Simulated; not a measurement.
# The (211) face of fcc Sr (16-atom slab): surface electronic structure, part 3 of 4

Wanted: the bands by layer, the work function or ionisation potential, and valence spectra of the (211) face of fcc Sr (16-atom slab).

DFT, PBEsol, plane-wave PAW, default files, scalar-relativistic (the session's first sound run).

So far, work function, upper face (eV): step 3 (relaxation) 2.52; step 4 (bands by layer) 2.52.

## (5) With r²SCAN

This step: DFT, r2SCAN, plane-wave PAW, default files, scalar-relativistic.

The run is repeated with r²SCAN on the same cell, to see how much the levels hang on the functional.

input.yaml reads:

```yaml
crystal:
  lattice:
    - [4.3025326315, 0.0, 0.0]
    - [-8.605065263, 10.5390095488, 0.0]
    - [0.0, 0.0, 31.6305127974]
  atoms:
    - { symbol: Sr, position: [0.0355910291, 0.0177955146, 0.7807588992] }
    - { symbol: Sr, position: [0.878536709, 0.6892683545, 0.7453122565] }
    - { symbol: Sr, position: [0.7012383309, 0.3506191654, 0.7096650903] }
    - { symbol: Sr, position: [0.5370936279, 0.018546814, 0.6710720769] }
    - { symbol: Sr, position: [0.3703159267, 0.6851579633, 0.6339106934] }
    - { symbol: Sr, position: [0.2083333337, 0.3541666668, 0.598167408] }
    - { symbol: Sr, position: [0.0416666667, 0.0208333333, 0.558900445] }
    - { symbol: Sr, position: [0.8749999997, 0.6874999998, 0.519633482] }
    - { symbol: Sr, position: [0.7083333337, 0.3541666668, 0.480366518] }
    - { symbol: Sr, position: [0.5416666667, 0.0208333333, 0.441099555] }
    - { symbol: Sr, position: [0.3749999997, 0.6874999998, 0.401832592] }
    - { symbol: Sr, position: [0.2130174067, 0.3565087033, 0.3660893066] }
    - { symbol: Sr, position: [0.0462397054, 0.0231198527, 0.3289279231] }
    - { symbol: Sr, position: [0.8820950024, 0.6910475012, 0.2903349097] }
    - { symbol: Sr, position: [0.7047966244, 0.3523983122, 0.2546877435] }
    - { symbol: Sr, position: [0.5477423042, 0.0238711521, 0.2192411008] }
kpoints:
  mp_grid: { grid: [12, 12, 1] }
scf:
  occupations: { method: fermi_dirac, width: 0.05 }
  n_extra_bands: 47
hamiltonian:
  xc: r2scan
  pseudopotentials: { kind: paw }
output:
  forces: true
  write_potential: true
  volumetric_format: []
  eigenstates:
    kpoints:
      - [0.5, 0.0, 0.0]
      - [0.45, 0.0, 0.0]
      - [0.4, 0.0, 0.0]
      - [0.35, 0.0, 0.0]
      - [0.3, 0.0, 0.0]
      - [0.25, 0.0, 0.0]
      # [... 27 more points ...]
      - [0.375, -0.375, 0.0]
      - [0.4375, -0.4375, 0.0]
    e_range: [-8.0, 4.0]
    unfold:
      supercell_matrix: [[1, 0, 0], [0, 1, 0], [0, 0, 1]]
      layers:
        axis: 3
        edges: [0.092781, 0.309631, 0.409609, 0.590391, 0.690368, 0.907217]
```

Run with:

```console
$ dft run input.yaml --threads 4 --pin off --max-ram 14336MiB --backend cpu --events-out ev --progress --plain --runs-dir out
```

Numbers of over 12 decimals in the logs are rounded to 6 here.

What it wrote:

```text
[...]
Crystal: 16 atoms, lattice volume = 1434.268 Å³
Basis set: ecut = 500 eV, 36391 PW (Γ), exchange–correlation on 128×400×960 points (64 copies of the dense FFT grid, shifted against one another)
Bands: 127, of which v1, the nominal top of the filled ones, is band 80 counted from 1 (79 counted from 0)
Symmetry: 4 space group operations
[...]
k-points: 49 of 144
[...]
SCF iter   1: F=—  HF=-56879.191128 eV  |F-HF|=—  |Δ(HF+E_count)|=         —  Δρ=3.32e-3  dr2=7.44e0  dr2_τ=3.63e-2  ethr=1.77e-3  ⟨swp⟩=11.9  Hψ=43932  notcnv=0  defer=458
[...]
SCF iter  10: F=-56879.404851 eV  HF=-56879.404851 eV  |F-HF|=8.92e-9  |Δ(HF+E_count)|=   1.69e-8  Δρ=4.43e-7  dr2=1.40e-8  dr2_τ=3.77e-10  ethr=6.25e-11  ⟨swp⟩=10.5  Hψ=37264  notcnv=0
SCF 1 converged in 10 iterations: F = -56879.404851 eV  dr2 = 1.40e-8
[...]
SCF converged after 10 iterations
Free energy (F): -56879.404851 eV
[...]
Internal energy: -56879.236124 eV  (E = F + TS)
E sigma→0 (E₀):  -56879.320488 eV
Entropy (-TS):   -0.168727 eV (-10.545 meV/atom)
Fermi energy:    2.239558 eV
[...]
--- Forces (eV/Å), atoms counted from 1 ---
  atom   1  Sr     0.00000000     0.03809801     0.12968834
  atom   2  Sr     0.00000000    -0.04121648     0.08377565
  atom   3  Sr     0.00000000    -0.00809329     0.09822794
  atom   4  Sr     0.00000000    -0.00999893     0.00953630
  atom   5  Sr     0.00000000     0.00464382     0.00496201
  atom   6  Sr     0.00000000     0.00114350    -0.17472773
  atom   7  Sr     0.00000000     0.02303368    -0.12505370
  atom   8  Sr     0.00000000    -0.00683429    -0.07262439
  atom   9  Sr     0.00000000     0.00683429     0.07262439
  atom  10  Sr     0.00000000    -0.02303368     0.12505370
  atom  11  Sr     0.00000000    -0.00114350     0.17472773
  atom  12  Sr     0.00000000    -0.00464382    -0.00496201
  atom  13  Sr     0.00000000     0.00999893    -0.00953630
  atom  14  Sr     0.00000000     0.00809329    -0.09822794
  atom  15  Sr     0.00000000     0.04121648    -0.08377565
  atom  16  Sr     0.00000000    -0.03809801    -0.12968834
  max |Σ_I F_I| component: 2.78e-17 eV/Å
--- Band table (eV; the first three rows and the last of 49) ---
  k-point 0: bands = [... 76 lower, 1.2568, 1.3699, 1.5413, 1.5815, 2.3222, 2.3563, 2.6084, 2.6244, ... 43 higher]
  k-point 1: bands = [... 76 lower, 1.2335, 1.4123, 1.5132, 1.6660, 2.3201, 2.3586, 2.5859, 2.6438, ... 43 higher]
  k-point 2: bands = [... 76 lower, 1.2372, 1.3787, 1.6235, 1.7804, 2.3152, 2.3631, 2.5604, 2.6252, ... 43 higher]
  k-point 48: bands = [... 76 lower, 2.0209, 2.0209, 2.2306, 2.2306, 2.3498, 2.3498, 2.5170, 2.5170, ... 43 higher]
```

Run time: 9.8 min. Hardware: 4 threads of Arm Neoverse V2, shared host; peak memory 12 GiB; 39 min of CPU time.

This step gave:

* free energy: -56879.4049 eV
* energy at zero smearing: -56879.3205 eV
* smearing term TS: 0.1687 eV
* Fermi energy: 2.240 eV
* work function, upper face: 2.509 eV
* work function, lower face: 2.509 eV

A(k,E), total over k along the path and E. Zero: Fermi level.

Values in eV⁻¹, 12 rows by 16 columns, each cell a mean:
```
10.3 11.5 13.3 15.4 17.2 17.3 13.6 10.9 10.4 11.9 14.3 16.3 17.0 13.7 11.7 11.8
11.0 10.4 11.9 12.1 11.1 11.2 10.2 10.2 10.6 11.8 12.6 11.8 11.2 12.4 10.8  9.8
15.9 16.9 14.5 12.9 12.9 11.1 15.1 17.0 17.7 16.0 12.7 12.3 13.1 14.5 16.8 17.2
13.6 12.6 10.5  7.4  6.0  8.2 11.2 12.8 10.8  9.5  9.6  7.5  5.9  7.2 11.4 12.4
 8.8  5.8  4.8  5.8  5.8  5.5  8.5  8.1  7.4  5.9  5.1  5.7  5.9  6.1  5.5  8.7
 2.7  4.3  4.0  4.6  5.7  4.1  2.6  3.2  3.4  4.2  3.7  4.6  5.9  4.9  4.6  2.9
 0.6  1.5  3.7  3.5  2.9  4.0  1.7  0.7  1.9  3.0  4.3  3.6  2.8  2.9  2.0  0.6
 0.3  0.3  0.6  1.7  2.1  2.1  0.8  0.3  0.4  0.6  1.0  1.9  2.1  1.5  0.4  0.3
 0.2  0.2  0.2  0.3  0.4  0.3  0.2  0.2  0.2  0.2  0.3  0.3  0.4  0.3  0.2  0.2
 0.1  0.1  0.1  0.2  0.2  0.2  0.1  0.1  0.1  0.1  0.1  0.2  0.2  0.1  0.1  0.1
 0.1  0.1  0.1  0.1  0.1  0.1  0.1  0.1  0.1  0.1  0.1  0.1  0.1  0.1  0.1  0.1
 0.1  0.1  0.1  0.1  0.1  0.1  0.1  0.1  0.1  0.1  0.1  0.1  0.1  0.1  0.1  0.1
```
Columns: k along the path (Å⁻¹) from 0 to 3.18 (not evenly spaced); rows upwards: E (eV) from -7.7 to 3.07.

Peaks of A(k,E) at the labelled points: for each region the eleven nearest the zero at most, each over 6 % of that point's highest, and the highest may be left out; weight and spread sum the levels within three half widths or 0.3 eV, so near peaks share levels. Peaks of the spectral function, the first 40 of 93 rows:

```csv
point,weight on,E (eV),A (1/eV),weight near the peak,rms spread of levels (eV)
"(½,0)",total,-1.28,7.571,6,0.207
"(½,0)",total,-0.48,15.51,16,0.31
"(½,0)",total,0.52,17.88,22,0.329
"(½,0)",total,1.68,12.85,12,0.265
"(½,0)",total,2.4,10.04,12,0.36
"(½,0)",total,2.9,11.93,12,0.268
"(½,0)",top,-0.44,2.793,2.978,0.326
"(½,0)",top,0.58,4.029,4.717,0.306
"(½,0)",top,2.04,3.049,4.034,0.338
"(½,0)",top,2.4,3.55,4.211,0.333
"(½,0)",top,2.82,2.907,3.272,0.252
"(½,0)",middle,-1.38,2.202,1.842,0.231
"(½,0)",middle,-0.48,4.456,4.76,0.316
"(½,0)",middle,0.5,4.875,6.15,0.345
"(½,0)",middle,0.98,4.628,5.199,0.317
"(½,0)",middle,1.66,3.684,3.621,0.279
"(½,0)",middle,3.02,3.542,2.475,0.114
Γ,total,-3.52,2.797,3,0.314
Γ,total,-3,2.657,3,0.44
Γ,total,-1.9,6.914,8,0.324
Γ,total,-1.42,6.127,8,0.373
Γ,total,-0.88,6.363,7,0.296
Γ,total,0.8,14.31,17,0.313
Γ,total,2.7,24.05,22,0.216
Γ,top,-3.5,0.541,0.585,0.296
Γ,top,-3,0.642,0.753,0.43
Γ,top,-1.86,1.308,1.521,0.348
Γ,top,-1.42,1.366,1.732,0.359
Γ,top,-0.96,1.293,1.461,0.291
Γ,top,0.56,2.897,3.708,0.336
Γ,top,1.14,2.989,3.813,0.34
Γ,top,2.62,4.199,4.162,0.246
Γ,middle,-3.74,0.88,0.535,0.1
Γ,middle,-3,0.828,0.676,0.365
Γ,middle,-2.12,2.025,1.626,0.203
Γ,middle,-1.42,1.818,2.054,0.347
Γ,middle,-0.86,1.878,2.112,0.302
Γ,middle,0.82,4.271,4.264,0.273
Γ,middle,1.56,3.088,3.197,0.311
Γ,middle,2.74,6.762,5.546,0.174
```

The planar mean, electrostatic potential oscillates, so the rows of the table below give means over windows of 1.19 Å about each position, cut where the curve ends. Its first 14 maxima inside the range that stand out by 2 % of the span (Å: eV): 7.5: -4.14, 8.7: -4.02, 9.8: -3.22, 10.9: -3.52, 12.1: -3.84, 13.3: -3.07, 14.6: -3.06, 15.8: -3.04, 17.0: -3.06, 18.3: -3.07, 19.5: -3.84, 20.7: -3.52, 21.9: -3.22, 22.9: -4.02. Its first 14 minima: 7.0: -4.86, 8.0: -5.44, 9.1: -5.03, 10.4: -4.92, 11.6: -5.10, 12.7: -5.01, 14.0: -4.81, 15.2: -4.82, 16.5: -4.82, 17.7: -4.81, 19.0: -5.01, 20.0: -5.10, 21.2: -4.92, 22.5: -5.03.

From the Fermi level. The planar mean, electrostatic potential by z; means over each step:

```csv
z (Å),"planar mean, electrostatic potential (eV)"
0.59,2.51
1.78,2.51
2.97,2.50
4.17,2.41
5.35,1.77
6.54,-2.36
7.73,-4.76
8.93,-4.51
10.12,-4.09
11.30,-4.32
12.49,-4.38
13.69,-3.97
14.88,-3.95
16.06,-3.95
17.25,-3.92
18.44,-4.01
19.63,-4.49
20.82,-4.24
22.01,-4.12
23.20,-4.70
24.39,-4.42
25.58,0.0635
26.77,2.18
27.96,2.47
29.15,2.50
30.34,2.51
```

Levels are drawn here with a half width of 0.2 eV, so heights of A(k,E) don't compare between steps with other widths.

Side by side:

```csv
quantity,this run,base run,difference
"work function, upper face (eV)",2.5086,2.5235,-0.0149
"work function, lower face (eV)",2.5086,2.5235,-0.0149
```

## (6) Constant-energy maps

This step: DFT, PBEsol, plane-wave PAW, default files, scalar-relativistic.

Analysers record intensity over the zone at fixed energy, so the same weights are taken on a square grid of wave vectors.

Changes to input.yaml since step 5:

```diff
@@ -28,3 +28,3 @@
 hamiltonian:
-  xc: r2scan
+  xc: pbesol
   pseudopotentials: { kind: paw }
@@ -36,12 +36,12 @@
     kpoints:
-      - [0.5, 0.0, 0.0]
-      - [0.45, 0.0, 0.0]
-      - [0.4, 0.0, 0.0]
-      - [0.35, 0.0, 0.0]
-      - [0.3, 0.0, 0.0]
-      - [0.25, 0.0, 0.0]
-      # [... 27 more points ...]
-      - [0.375, -0.375, 0.0]
-      - [0.4375, -0.4375, 0.0]
-    e_range: [-8.0, 4.0]
+      - [0.1995046, -0.3598145, 0.0]
+      - [0.2795542, 0.4800865, 0.0]
+      - [0.3596037, 0.3199874, 0.0]
+      - [0.4396533, 0.1598883, 0.0]
+      - [-0.4802972, -0.0002107, 0.0]
+      - [-0.4002477, -0.1603098, 0.0]
+      # [... 113 more points ...]
+      - [-0.0800495, 0.1600991, 0.0]
+      - [0.0, 0.0, 0.0]
+    e_range: [-3.0, 1.5]
     unfold:
```

What it wrote:

```text
[...]
Crystal: 16 atoms, lattice volume = 1434.268 Å³
Basis set: ecut = 420 eV, 27945 PW (Γ), exchange–correlation on 60×192×432 points (8 copies of the dense FFT grid, shifted against one another)
Bands: 127, of which v1, the nominal top of the filled ones, is band 80 counted from 1 (79 counted from 0)
Symmetry: 4 space group operations
[...]
k-points: 49 of 144
[...]
SCF iter   1: F=—  HF=-55873.189894 eV  |F-HF|=—  |Δ(HF+E_count)|=         —  Δρ=2.97e-3  dr2=9.36e0  ethr=1.77e-3  ⟨swp⟩=12.1  Hψ=41466  notcnv=0  defer=386
[...]
SCF iter   8: F=-55872.975535 eV  HF=-55872.975535 eV  |F-HF|=4.98e-8  |Δ(HF+E_count)|=   8.30e-8  Δρ=1.21e-6  dr2=7.79e-8  ethr=6.25e-11  ⟨swp⟩=24.3  Hψ=68181  notcnv=0
SCF 1 converged in 8 iterations: F = -55872.975535 eV  dr2 = 7.79e-8
[...]
SCF converged after 8 iterations
Free energy (F): -55872.975535 eV
[...]
Internal energy: -55872.808951 eV  (E = F + TS)
E sigma→0 (E₀):  -55872.892243 eV
Entropy (-TS):   -0.166584 eV (-10.411 meV/atom)
Fermi energy:    2.165710 eV
[...]
--- Forces (eV/Å), atoms counted from 1 ---
  atom   1  Sr     0.00000000    -0.00991795    -0.00318754
  atom   2  Sr     0.00000000    -0.00044103    -0.00572702
  atom   3  Sr     0.00000000    -0.00781500     0.01003657
  atom   4  Sr     0.00000000    -0.00423962     0.02007599
  atom   5  Sr     0.00000000     0.00354566     0.01015055
  atom   6  Sr     0.00000000    -0.00427896    -0.14604263
  atom   7  Sr     0.00000000     0.01954638    -0.10719297
  atom   8  Sr     0.00000000    -0.00186651    -0.06112955
  atom   9  Sr     0.00000000     0.00186651     0.06112955
  atom  10  Sr     0.00000000    -0.01954638     0.10719297
  atom  11  Sr     0.00000000     0.00427896     0.14604263
  atom  12  Sr     0.00000000    -0.00354566    -0.01015055
  atom  13  Sr     0.00000000     0.00423962    -0.02007599
  atom  14  Sr     0.00000000     0.00781500    -0.01003657
  atom  15  Sr     0.00000000     0.00044103     0.00572702
  atom  16  Sr     0.00000000     0.00991795     0.00318754
  max |Σ_I F_I| component: 4.55e-17 eV/Å
--- Band table (eV; the first three rows and the last of 49) ---
  k-point 0: bands = [... 76 lower, 1.2106, 1.2892, 1.4331, 1.4860, 2.2874, 2.3048, 2.4815, 2.4932, ... 43 higher]
  k-point 1: bands = [... 76 lower, 1.1651, 1.3343, 1.4304, 1.5568, 2.2861, 2.3048, 2.4754, 2.4924, ... 43 higher]
  k-point 2: bands = [... 76 lower, 1.1817, 1.3145, 1.5381, 1.6698, 2.2812, 2.3048, 2.4552, 2.4885, ... 43 higher]
  k-point 48: bands = [... 76 lower, 1.9255, 1.9255, 2.1862, 2.1862, 2.2913, 2.2913, 2.4386, 2.4386, ... 43 higher]
```

Wall time 9.8 min (4 threads); peak memory 11 GiB.

This step gave:

| Quantity | Value |
| --- | --- |
| free energy | -55872.9755 eV |
| energy at zero smearing | -55872.8922 eV |
| smearing term TS | 0.1666 eV |
| Fermi energy | 2.166 eV |
| work function, upper face | 2.523 eV |
| work function, lower face | 2.523 eV |

A(k, E = +0.00 eV), top over kx and ky. Zero: Fermi level; centre [0, 0, 0]; axes [1, 0, 0], [0, 1, 0].

Ten even steps from '0' (1.15 eV⁻¹) to '9' (2.94 eV⁻¹):
```
057778710000017877750
258898741121147898852
579989965666569989975
469899855555558998964
158888730111037888851
057778710000017877750
258898731111137898852
579989955666559989975
569999955555559999965
158888730111037888851
057778710000017877750
158888730111037888851
569999955555559999965
579989955666559989975
258898731111137898852
057778710000017877750
158888730111037888851
469899855555558998964
579989965666569989975
258898741121147898852
057778710000017877750
```
Columns: kx (Å⁻¹) from -1.17 to 1.17; rows upwards: ky (Å⁻¹) from -1.17 to 1.17.

A(k, E = -0.50 eV), top over kx and ky. Zero: Fermi level; centre [0, 0, 0]; axes [1, 0, 0], [0, 1, 0].

Ten even steps from '_' (0.63 eV⁻¹) to '@' (2.99 eV⁻¹):
```
--==++%%@@%%==----______----==%%@@%%++==--
----==##++**----::......::----**++##==----
::..::++==++::::....::....::::++==++::..::
::::::++==++::::..::::::..::::++==++::::::
----++##**##----::......::----##**##++----
--==++%%@@%%--==--______--==--%%@@%%++==--
----==##****----..........----****##==----
::::::++==++::::..::::::..::::++==++::::::
::::::++==++::::..::::::..::::++==++::::::
----++##**##----..........----##**##++----
--==++%%@@%%--==--______--==--%%@@%%++==--
----++##**##----..........----##**##++----
::::::++==++::::..::::::..::::++==++::::::
::::::++==++::::..::::::..::::++==++::::::
----==##****----..........----****##==----
--==++%%@@%%--==--______--==--%%@@%%++==--
----++##**##----::......::----##**##++----
::::::++==++::::..::::::..::::++==++::::::
::..::++==++::::....::....::::++==++::..::
----==##++**----::......::----**++##==----
--==++%%@@%%==----______----==%%@@%%++==--
```
Columns: kx (Å⁻¹) from -1.17 to 1.17; rows upwards: ky (Å⁻¹) from -1.17 to 1.17.

Levels are drawn here with a half width of 0.15 eV, so heights of A(k,E) don't compare between steps with other widths.

In the map at +0.00 eV the intensity peaks 1.32 Å⁻¹ from the map's centre (the map runs past the first zone), and 100 % of the points pass 30 % of that peak; the grid step of 0.12 Å⁻¹ is coarse against sharp contours.

(Part 3 of 4 ends here.)

[Logs are printed without paths, hosts, clocks, repeated set-up lines and the standing remarks that a program may print on its own settings, such as how far it seeks lower states.]

[Hosts, paths, dates, database ids (printed as entryN), source tags and the programs' standing remarks are cut or masked in the printed files.]

[Maps of the electrostatic potential energy from the program leave out the sawtooth potential of an applied field or a dipole correction, so their vacuum need not be flat; work functions include it.]
